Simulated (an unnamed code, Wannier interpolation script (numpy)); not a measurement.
# Strain and the Hall conductivities of MoW, part 2 of 2

Aim: follow the Hall conductivities of MoW as the cell is strained.

unnamed code; PBE, plane waves, spinors with spin–orbit coupling; Wannier interpolation.

So far, spin Hall conductivity: step 4 (interpolation on dense meshes) -473; step 7 (Berry-phase sums) -451.

## (8) SCF on spinors, the unnamed code

Level of this step: PBE plane-wave DFT on spinors with spin-orbit coupling, PAW potentials (unnamed code).

The cell is changed (volume strain +0.060, counted from the unstrained cell), and the chain is run anew.

The cell differs from the one that the last finished run ended in (a 2.680 → 2.790 Å, b 2.680 → 2.790 Å, c 4.395 → 4.575 Å).

Input file input.yaml:

```yaml
crystal:
  lattice:
    - [1.61025689, -2.27812031, 0.0]
    - [1.61025689, 2.27812031, 0.0]
    - [0.0, 0.0, 4.57458881]
  atoms:
    - { symbol: Mo, position: [0.0, 0.0, 0.0] }
    - { symbol: W, position: [0.5, 0.5, 0.5] }
kpoints:
  mp_grid: { grid: [8, 8, 5] }
  band_path:
    path:
      - [0.0, 0.0, 0.0]
      - [-0.5, 0.5, 0.0]
      - [-0.3749041962, 0.6250958038, 0.0]
      - [0.3749041962, 0.3749041962, 0.0]
      - [0.0, 0.0, 0.0]
      - [0.0, 0.0, 0.5]
    npoints: 15
scf:
  occupations: { method: fermi_dirac, width: 0.05 }
  n_extra_bands: 26
  max_iter: 120
hamiltonian:
  xc: pbe
magnetization:
  noncollinear: true
  spin_orbit: true
output:
  write_bands: true
  eigenvalues: true
checkpoint:
  write: ck
```

On the command line:

```console
> dft run input.yaml --threads 4 --pin off --max-ram 9216MiB --backend cpu --events-out ev --progress --plain --runs-dir out
```

Numbers of over 12 decimals in the logs are rounded to 6 here.

Output:

```text
[...]
Crystal: 2 atoms, lattice volume = 33.562 Å³
Basis set: ecut = 420 eV, 649 PW (Γ)
Bands: 54, of which v1, the nominal top of the filled ones, is band 28 counted from 1 (27 counted from 0)
Symmetry: 8 space group operations + 8 with time reversal
[...]
k-points: 63 of 320
Projection manifold: j_resolved (fully-relativistic pseudo-atomic orbitals)
[...]
k-point 0: bands = [... 24 lower, 19.0117, 19.0117, 19.3113, 19.3113, 21.1478, 21.1478, 21.8063, 21.8063, ... 22 higher]
  k-point 1: bands = [... 24 lower, 19.0043, 19.0043, 19.5767, 19.5767, 20.0923, 20.0923, 21.6593, 21.6593, ... 22 higher]
  k-point 2: bands = [... 24 lower, 18.6851, 18.6851, 18.8762, 18.8762, 20.6528, 20.6528, 21.3531, 21.3531, ... 22 higher]
  k-point 62: bands = [... 24 lower, 18.7503, 18.7503, 20.4163, 20.4163, 20.6165, 20.6165, 21.2012, 21.2012, ... 22 higher]
[key lines of the parts left out:]
SCF converged after 9 iterations
Magnetization: |M| = 0.0000 μB,  M = (+0.0000, +0.0000, +0.0000) μB
Free energy (F): -15366.617648 eV
Fermi energy:    20.218882 eV
```

Run time: 5.8 s. Hardware: 4 threads of Intel Xeon Platinum 8488C (Sapphire Rapids), shared host; peak memory 0.62 GiB.

This step gave:

| Quantity | Value |
| --- | --- |
| Fermi energy | 20.22 eV |

The run, held to time reversal, converged; its Fermi energy lies at 20.22 eV on this program's zero.

## (9) Overlaps and projections

The Wannier step is made anew for this run.

Trial orbitals: Mo 5s, Mo 5p, Mo 4d, W 6s, W 6p and W 5d (36 spinor functions). The windows are counted from the Fermi energy of the run before: outer to 38.0 eV above it, frozen to 3.0 eV.

input.yaml, the sections that differ from step 8:

```yaml
kpoints:
  mp_grid: { grid: [8, 8, 5] }
checkpoint:
  read: ck
output:
  wannier:
    kmesh: [5, 5, 3]
    projections:
      - { species: Mo, l: s, shell: 5 }
      - { species: Mo, l: p, shell: 5 }
      - { species: Mo, l: d, shell: 4 }
      - { species: W, l: s, shell: 6 }
      - { species: W, l: p, shell: 6 }
      - { species: W, l: d, shell: 5 }
    seedname: w
    disentanglement:
      window: [11.85, 58.17]
      frozen_window: [11.85, 23.22]
      conv_tol: 1.0e-07
      mix: 0.5
    minimise: true
    conv_tol: 1.0e-05
    max_iter: 1500
    write_tb: true
# crystal, scf, hamiltonian, magnetization: as in step 8
```

Output:

```text
[...]
Crystal: 2 atoms, lattice volume = 33.562 Å³
Basis set: ecut = 420 eV, 649 PW (Γ)
Bands: 54, of which v1, the nominal top of the filled ones, is band 28 counted from 1 (27 counted from 0)
Symmetry: 8 space group operations + 8 with time reversal
[...]
k-points: 63 of 320
Projection manifold: j_resolved (fully-relativistic pseudo-atomic orbitals)
[...]
k-point 2: bands = [... 24 lower, 18.6851, 18.6851, 18.8762, 18.8762, 20.6527, 20.6527, 21.3531, 21.3531, ... 22 higher]
  k-point 62: bands = [... 24 lower, 18.7503, 18.7503, 20.4163, 20.4163, 20.6164, 20.6164, 21.2011, 21.2011, ... 22 higher]
Wannier search: line search 1 of at most 1500: gauge-dependent spread (as the search counts it) 21.3334889 Å², largest recent change 8.9e0 Å² and fall left 1.2e-1 Å² against conv_tol 1.0e-5 Å², 0 stops escaped
[key lines of the parts left out:]
SCF converged after 2 iterations
Magnetization: |M| = 0.0000 μB,  M = (+0.0000, +0.0000, +0.0000) μB
Free energy (F): -15366.617648 eV
Fermi energy:    20.218876 eV
```

Elapsed: 22 s, on 4 threads; peak memory 0.85 GiB.

Numbers from this step:

* gauge-invariant spread: 33.52 Å²
* total spread: 40.28 Å²
* line searches of the spread: 38
* subspace iterations: 218
* mean miss of frozen states between mesh points: 0.005868 eV

## (10) Berry-phase sums

The script again builds its own model from the overlaps and sums it.

Input file berry.in:

```
seed = w
model = projections
fermi_energy = 20.21888
temperature = 300
threads = 4
electrons = 12
meshes = 20 20 12  45 45 27  65 65 39
reduce_mesh = true
outer_window = 11.85 55.81
frozen_window = 11.85 23.22
subspace_iterations = 15
spread_steps = 150
start = atomic
l_leaves_out = 2 5  # p shells of the metals
broadening = 0.1
bands_file = bands.tsv
path = 0 0 0  -0.5 0.5 0  -0.3749042 0.6250958 0  0.3749042 0.3749042 0  0 0 0  0 0 0.5
check_window = 1.5
```

On the command line:

```console
> python berry.py berry.in
```

Output:

```text
Wannier interpolation of Berry-phase quantities

 bands 86, functions 36, k-points 75 (5 5 3), neighbours 8
 states in the outer window: 60 to 68; frozen: 16 to 22
 subspace: Omega_I = 34.9039 A^2 after 15 iterations; least singular value of the projections 4.33e-02; spread descent 45 steps; share on the trial orbitals 0.9915
 total spread 56.6954 A^2
   n      centre (A)                     spread (A^2)
   1    0.0001    0.0000    0.0000     1.7915
   2   -0.0001    0.0000    0.0000     1.7915
   3    0.0000    0.0000    0.0000     2.4282
   4    0.0000    0.0000    0.0000     2.4282
   5   -0.0001    0.0000    0.0000     2.3706
   6    0.0001    0.0000    0.0000     2.3706
[...]
sums are averaged over 16 operations of the point group (8 with time reversal)
 Fermi level of the model for 12 electrons at 300 K: 20.3258 eV (+107 meV from the typed one)

 bands on the path within 1.5 eV of the Fermi level: miss against the run's own, r.m.s. 24.0 meV, largest 112 meV (838 levels)
 model ready after 14 s

 anomalous Hall conductivity at the Fermi level (S/cm)
   mesh            T = 0: yz          zx          xy    |  T: yz          zx          xy       seconds   points summed
   20   20   12          0.0         0.0         0.0  |         0.0         0.0         0.0       3.7      4800
   45   45   27          0.0         0.0         0.0  |         0.0         0.0         0.0       7.6      9375
   65   65   39          0.0         0.0         0.0  |         0.0         0.0         0.0      19.2     25725
 mesh 20 20 12: spin Hall z:xy x:yz y:zx    -469.7    -639.4    -443.5; orbital    4243.4    4161.6    4342.3; Nernst   0.000   0.000   0.000
 mesh 45 45 27: spin Hall z:xy x:yz y:zx    -505.8    -585.8    -457.0; orbital    4258.5    4188.7    4182.4; Nernst   0.000   0.000   0.000
 mesh 65 65 39: spin Hall z:xy x:yz y:zx    -515.3    -591.4    -441.4; orbital    4247.8    4176.8    4213.2; Nernst   0.000   0.000   0.000
 largest part removed by the averaging on the shifted mesh 20 20 12 (noise of model and mesh): ahc 0, shc 18, ohc 193

 at the Fermi level, T = 300 K: states below 12.009, density of states 1.019 /eV a cell
[...]
plasma energies xx yy zz (eV):    6.949    6.562    6.933
[...]
spin Hall conductivity ((hbar/e) S/cm); rows current, columns field
   x         0.0        0.0        0.0
             0.0        0.0     -591.4
             0.0      488.9        0.0
   y         0.0        0.0      506.7
             0.0        0.0        0.0
          -441.4        0.0        0.0
   z         0.0     -515.3        0.0
           526.5        0.0        0.0
             0.0        0.0        0.0
 orbital (atom-centred) Hall conductivity ((hbar/e) S/cm); rows current, columns field
   x         0.0        0.0        0.0
             0.0        0.0     4176.8
             0.0    -4231.5        0.0
   y         0.0        0.0    -4150.7
             0.0        0.0        0.0
          4213.2        0.0        0.0
   z         0.0     4247.8        0.0
         -4215.1        0.0        0.0
             0.0        0.0        0.0
[...]
done after 45 s
```

Wall time 45 s (4 threads); peak memory 0.39 GiB.

Counting electrons on the dense mesh moves the Fermi energy by +107 meV from the typed one; the mesh and smearing of the self-consistent run and the miss of the model all enter. All sums of the script use the moved value.

The model follows the run's bands within 1.5 eV of the Fermi energy to 24 meV r.m.s. and 112 meV at worst, inside the 50 and 400 meV that were set as limits.

On the meshes from coarse to fine the spin Hall component z:xy at 300 K reads -470, -506 and -515 (hbar/e) S/cm. The last step changes it by about 2 %, so at the Fermi energy the sum has settled for this model.

## (11) Side by side

```csv
run,spin Hall conductivity ((hbar/e) S/cm),"miss along the path near the Fermi energy, r.m.s. (eV)",core-minutes
unstrained,-473,0.0404,5.1
volume strain -0.060,-451,0.0469,5.2
volume strain +0.060,-515,0.0240,4.9
```

The runs together, line x:yz. Table of spin Hall conductivity, x:yz by shift of the Fermi energy, zero at the neutral filling; values in (hbar/e) S/cm:

```csv
shift of the Fermi energy (eV),unstrained,volume strain -0.060,volume strain +0.060
-1.50,-433,-502,-605
-1.35,-486,-576,-475
-1.20,-573,-655,-541
-1.05,-668,-680,-656
-0.95,-697,-659,-714
-0.80,-686,-626,-732
-0.65,-694,-651,-750
-0.50,-672,-647,-727
-0.35,-653,-600,-686
-0.20,-615,-565,-650
-0.05,-575,-530,-604
0.00,-563,-527,-591
0.05,-565,-522,-581
0.20,-551,-515,-576
0.35,-508,-488,-536
0.50,-449,-437,-462
0.65,-370,-392,-405
0.80,-354,-353,-384
0.95,-333,-354,-373
1.05,-349,-349,-354
1.20,-338,-354,-295
1.35,-241,-300,-93.1
1.50,14,-156,-16.9
```

The three components z:xy, x:yz and y:zx, in (ħ/e) S/cm:

```csv
run,z:xy,x:yz,y:zx
unstrained,-473,-563,-482
volume strain -0.060,-451,-527,-488
volume strain +0.060,-515,-591,-441
```

## (12) Results

| Quantity | Value |
| --- | --- |
| spin Hall conductivity z:xy, unstrained | -473 (hbar/e) S/cm |
| spin Hall conductivity z:xy, volume strain -0.060 | -451 (hbar/e) S/cm |
| spin Hall conductivity z:xy, volume strain +0.060 | -515 (hbar/e) S/cm |

**Reading.** The component that moves most, x:yz, spans -591 to -527 (ħ/e) S/cm over the 3 runs whose values stand, and z:xy spans -515 to -451. Atoms moved with the cell and were not relaxed. Some of the Wannier steps also ran the program's own minimisation, which adds to their cost and isn't used in the sums. Only the intrinsic part is computed; wherever there are carriers, scattering adds side-jump and skew parts of either sign. The cell comes from a database of computed structures and need not be a phase that has been made.

[Logs and program files are shortened in this print: banners, set-up blocks, solver, clock and traceback lines can be left out without a mark of their own.]

[Logs are printed without paths, hosts, clocks, repeated set-up lines and the standing remarks that a program may print on its own settings, such as how far it seeks lower states.]

[Hosts, paths, dates, database ids (printed as entryN), source tags and the programs' standing remarks are cut or masked in the printed files.]

[Where a cell is said to come from a database of computed structures, the database is the Materials Project.]

[Lattice constants of own cells that a recipe calls measured were typed without a cited source.]
